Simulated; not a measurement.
## ScHO2 (Cmc2_1): what size, symmetry and threads cost in G0W0

Wanted: scaling of time and memory of G0W0 for ScHO2 (Cmc2_1), at one physical accuracy.

Calculated with an electronic-structure code; G0W0 on r2SCAN, plane waves, PAW.

Report form: the programs' logs are mostly left out.

## (1) The starting structure

The structure is orthorhombic, space group Cmc2_1 (No. 36). The conventional cell has a = 3.257 Å, b = 12.907 Å, c = 4.036 Å, α = 90.00°, β = 90.00°, γ = 90.00°. Nearest to Sc lie 6 O at 2.08 to 2.16 Å. H has 1 O at 0.99 Å nearest. Nearest to O lie 4 Sc at 2.08 to 2.16 Å. Nearest to O lie 2 H at 0.99 to 1.70 Å and 2 Sc at 2.13 Å. Farther neighbours and most contacts between anions are not listed.

The cell and positions are those that the Materials Project relaxed with its own functionals (PBE, PBE+U or r2SCAN), kept fixed. The default PAW set here is soft_2. Its files were made with PBE.

## (2) 8 atoms (1×1×1 cells), 4×4×4 mesh

G0W0 replaces the xc potential by the self-energy, built once from these orbitals. Only a window of levels is corrected, while the sums run over the empty bands that the input names.

Input file input.yaml:

```yaml
crystal:
  lattice:
    - [1.62856851, -6.45357057, 0.0]
    - [1.62856851, 6.45357057, 0.0]
    - [0.0, 0.0, 4.03634474]
  atoms:
    - { symbol: Sc, position: [0.324357, 0.675643, 0.74972247] }
    - { symbol: Sc, position: [0.675643, 0.324357, 0.24972247] }
    - { symbol: H, position: [0.98392189, 0.01607811, 0.56696891] }
    - { symbol: H, position: [0.01607811, 0.98392189, 0.06696891] }
    - { symbol: O, position: [0.71489868, 0.28510132, 0.74912098] }
    - { symbol: O, position: [0.28510132, 0.71489868, 0.24912098] }
    - { symbol: O, position: [0.93073331, 0.06926669, 0.74478865] }
    - { symbol: O, position: [0.06926669, 0.93073331, 0.24478865] }
kpoints:
  mp_grid: { grid: [4, 4, 4] }
hamiltonian:
  xc: r2scan
scf:
  occupations: { method: fixed }
gw:
  n_empty_bands: 89
  ecut_chi: 60.0
  qp_bands: [v1, c1]
  qp_kpoints: band_edges
  screening: { model: contour_deformation }
```

Command:

```sh
$ dft run input.yaml --threads 16 --pin off --max-ram 36864MiB --backend cpu --events-out ev --progress --plain --runs-dir out
```

The job ended after 16 s (16 threads of Arm Neoverse V2, shared host; peak memory 1.7 GiB).

This step gave:

| Quantity | Value |
| --- | --- |
| bands summed | 113 |
| RPA ε∞ on this mesh (eigenvalues) | 2.991, 3.416, 3.559 |
| plane waves in the screening matrix | 91 |
| q-points in the mesh | 64 |
| G0W0 gap on the mesh | 6.944 eV |
| k of the valence top | -0.5, -0.5, 0 |
| k of the conduction bottom | -0.5, -0.5, 0 |
| starting gap on the mesh | 4.980 eV |
| Z at the valence top | 0.7770 |
| Z at the conduction bottom | 0.8008 |
| least direct G0W0 gap on the computed points | 6.944 eV |

The gap on the mesh goes from 4.98 eV to 6.94 eV, a correction of +1.96 eV. Between the two edge states, bare exchange in place of the xc potential would open the gap by 11.50 eV, and correlation takes back 9.54 eV.

## (3) No symmetry, 4×4×4 mesh

Edit input.yaml of step 2 so:

```diff
@@ -14,2 +14,3 @@
     - { symbol: O, position: [0.06926669, 0.93073331, 0.24478865] }
+  symmetry: { detect: false }
 kpoints:
```

It took 40 s on 16 threads; peak memory 1.8 GiB; 7.8 min of CPU time.

This step gave:

- bands summed: 113
- RPA ε∞ on this mesh (eigenvalues): 2.991, 3.416, 3.559
- plane waves in the screening matrix: 91
- G0W0 gap on the mesh: 6.944 eV
- k of the valence top: -0.5, -0.5, 0
- k of the conduction bottom: -0.5, -0.5, 0
- starting gap on the mesh: 4.980 eV
- least direct G0W0 gap on the computed points: 6.944 eV

Against the run with 4×4×4 mesh, 89 empty bands, screening to 60 eV, the gap moves by +0.000 eV.

## (4) 1 thread, 4×4×4 mesh

Edit input.yaml of step 3 so:

```diff
@@ -14,3 +14,2 @@
     - { symbol: O, position: [0.06926669, 0.93073331, 0.24478865] }
-  symmetry: { detect: false }
 kpoints:
```

Command:

```sh
$ dft run input.yaml --threads 1 --pin off --max-ram 36864MiB --backend cpu --events-out ev --progress --plain --runs-dir out
```

Wall time 2.4 min (1 thread); peak memory 0.63 GiB.

Numbers from this step:

| Property | Result |
| --- | --- |
| bands summed | 113 |
| RPA ε∞ on this mesh (eigenvalues) | 2.991, 3.416, 3.559 |
| plane waves in the screening matrix | 91 |
| G0W0 gap on the mesh | 6.944 eV |
| k of the valence top | -0.5, -0.5, 0 |
| k of the conduction bottom | -0.5, -0.5, 0 |
| starting gap on the mesh | 4.980 eV |
| least direct G0W0 gap on the computed points | 6.944 eV |

Against the run with 4×4×4 mesh, 89 empty bands, screening to 60 eV, the gap moves by +0.000 eV.

## (5) 2 threads, 4×4×4 mesh

input.yaml is that of step 4.

Command:

```sh
$ dft run input.yaml --threads 2 --pin off --max-ram 36864MiB --backend cpu --events-out ev --progress --plain --runs-dir out
```

Run time: 73 s. Hardware: 2 threads; peak memory 0.7 GiB; 2.4 min of CPU time.

(Unchanged from step 4.)

Against the run with 4×4×4 mesh, 89 empty bands, screening to 60 eV, the gap moves by +0.000 eV.

## (6) 4 threads, 4×4×4 mesh

input.yaml is that of step 5.

Command:

```sh
$ dft run input.yaml --threads 4 --pin off --max-ram 36864MiB --backend cpu --events-out ev --progress --plain --runs-dir out
```

The job ended after 39 s (4 threads; peak memory 0.85 GiB).

(Unchanged from step 4.)

Against the run with 4×4×4 mesh, 89 empty bands, screening to 60 eV, the gap moves by +0.000 eV.

## (7) 8 threads, 4×4×4 mesh

input.yaml is that of step 6.

Command:

```sh
$ dft run input.yaml --threads 8 --pin off --max-ram 36864MiB --backend cpu --events-out ev --progress --plain --runs-dir out
```

Run time: 22 s. Hardware: 8 threads; peak memory 1.1 GiB.

(Unchanged from step 4.)

Against the run with 4×4×4 mesh, 89 empty bands, screening to 60 eV, the gap moves by +0.000 eV.

## (8) 16 atoms (1×1×2 cells), 4×4×2 mesh

Input file input.yaml:

```yaml
crystal:
  lattice:
    - [1.62856851, -6.45357057, 0.0]
    - [1.62856851, 6.45357057, 0.0]
    - [0.0, 0.0, 8.07268948]
  atoms:
    - { symbol: Sc, position: [0.324357, 0.675643, 0.374861235] }
    - { symbol: Sc, position: [0.675643, 0.324357, 0.124861235] }
    - { symbol: H, position: [0.98392189, 0.01607811, 0.283484455] }
    - { symbol: H, position: [0.01607811, 0.98392189, 0.033484455] }
    - { symbol: O, position: [0.71489868, 0.28510132, 0.37456049] }
    - { symbol: O, position: [0.28510132, 0.71489868, 0.12456049] }
    - { symbol: O, position: [0.93073331, 0.06926669, 0.372394325] }
    - { symbol: O, position: [0.06926669, 0.93073331, 0.122394325] }
    - { symbol: Sc, position: [0.324357, 0.675643, 0.874861235] }
    - { symbol: Sc, position: [0.675643, 0.324357, 0.624861235] }
    - { symbol: H, position: [0.98392189, 0.01607811, 0.783484455] }
    - { symbol: H, position: [0.01607811, 0.98392189, 0.533484455] }
    - { symbol: O, position: [0.71489868, 0.28510132, 0.87456049] }
    - { symbol: O, position: [0.28510132, 0.71489868, 0.62456049] }
    - { symbol: O, position: [0.93073331, 0.06926669, 0.872394325] }
    - { symbol: O, position: [0.06926669, 0.93073331, 0.622394325] }
kpoints:
  mp_grid: { grid: [4, 4, 2] }
hamiltonian:
  xc: r2scan
scf:
  occupations: { method: fixed }
gw:
  n_empty_bands: 178
  ecut_chi: 60.0
  qp_bands: [v1, c1]
  qp_kpoints: band_edges
  screening: { model: contour_deformation }
```

Command:

```sh
$ dft run input.yaml --threads 16 --pin off --max-ram 36864MiB --backend cpu --events-out ev --progress --plain --runs-dir out
```

Wall time 40 s (16 threads); peak memory 4.7 GiB; 9.5 min of CPU time.

Numbers from this step:

| Property | Result |
| --- | --- |
| bands summed | 226 |
| RPA ε∞ on this mesh (eigenvalues) | 2.991, 3.416, 3.559 |
| plane waves in the screening matrix | 173 |
| G0W0 gap on the mesh | 6.944 eV |
| k of the valence top | -0.5, -0.5, 0 |
| k of the conduction bottom | -0.5, -0.5, 0 |
| starting gap on the mesh | 4.980 eV |
| least direct G0W0 gap on the computed points | 6.944 eV |

The gap on the mesh goes from 4.98 eV to 6.94 eV, a correction of +1.96 eV. Between the two edge states, bare exchange in place of the xc potential would open the gap by 11.50 eV, and correlation takes back 9.54 eV.

## (9) The runs together

A supercell on the folded mesh samples the same points as the primitive cell, so the gap should stay. Times are wall times on shared hardware, named with each run.

```tsv
run	mesh	irreducible k	bands	screening plane waves	threads	gap (eV)	time	CPU time	host memory (GiB)
8 atoms (1×1×1 cells)	4×4×4	21	113	91	16	6.944	16 s	3.2 min	1.7
no symmetry	4×4×4	36	113	91	16	6.944	40 s	7.8 min	1.8
1 thread	4×4×4	21	113	91	1	6.944	2.4 min	2.4 min	0.63
2 threads	4×4×4	21	113	91	2	6.944	73 s	2.4 min	0.70
4 threads	4×4×4	21	113	91	4	6.944	39 s	2.4 min	0.85
8 threads	4×4×4	21	113	91	8	6.944	22 s	2.6 min	1.1
16 atoms (1×1×2 cells)	4×4×2	14	226	173	16	6.944	40 s	9.5 min	4.7
```

## (10) What came out

```yaml
8_atoms_1x1x1_cells: 16 s, gap 6.94 eV
no_symmetry: 40 s, gap 6.94 eV
1_thread: 2.4 min, gap 6.94 eV
2_threads: 73 s, gap 6.94 eV
4_threads: 39 s, gap 6.94 eV
8_threads: 22 s, gap 6.94 eV
16_atoms_1x1x2_cells: 40 s, gap 6.94 eV
```

From 8 to 16 atoms the gap stays within 0.000 eV, while the time grows 2.5-fold. Over the last step it grows as about the power 1.3 of the size; fewer k points offset part of the fourth-power cost of the screening. Without symmetry the mesh holds 36 points in place of 21, the run takes 2.5 times as long and the gap changes by +0.000 eV. Going from 1 to 16 threads speeds the run 8.9-fold, an efficiency of about 56 %. The host was shared, so single times are good to a factor of about two.

[Paths, hosts, dates, memory and timing lines, banners, echoed tables and standing remarks are left out of the program output.]

[Logs are printed without paths, hosts, clocks, repeated set-up lines and the standing remarks that a program may print on its own settings, such as how far it seeks lower states.]

[Runs of the session that timed out or met a known fault of the program may be left out.]

[Cells called generated may have been cut or substituted from an entry of the Crystallography Open Database or the Materials Project.]

[Hosts, paths, dates, database ids (printed as entryN), source tags and the programs' standing remarks are cut or masked in the printed files.]
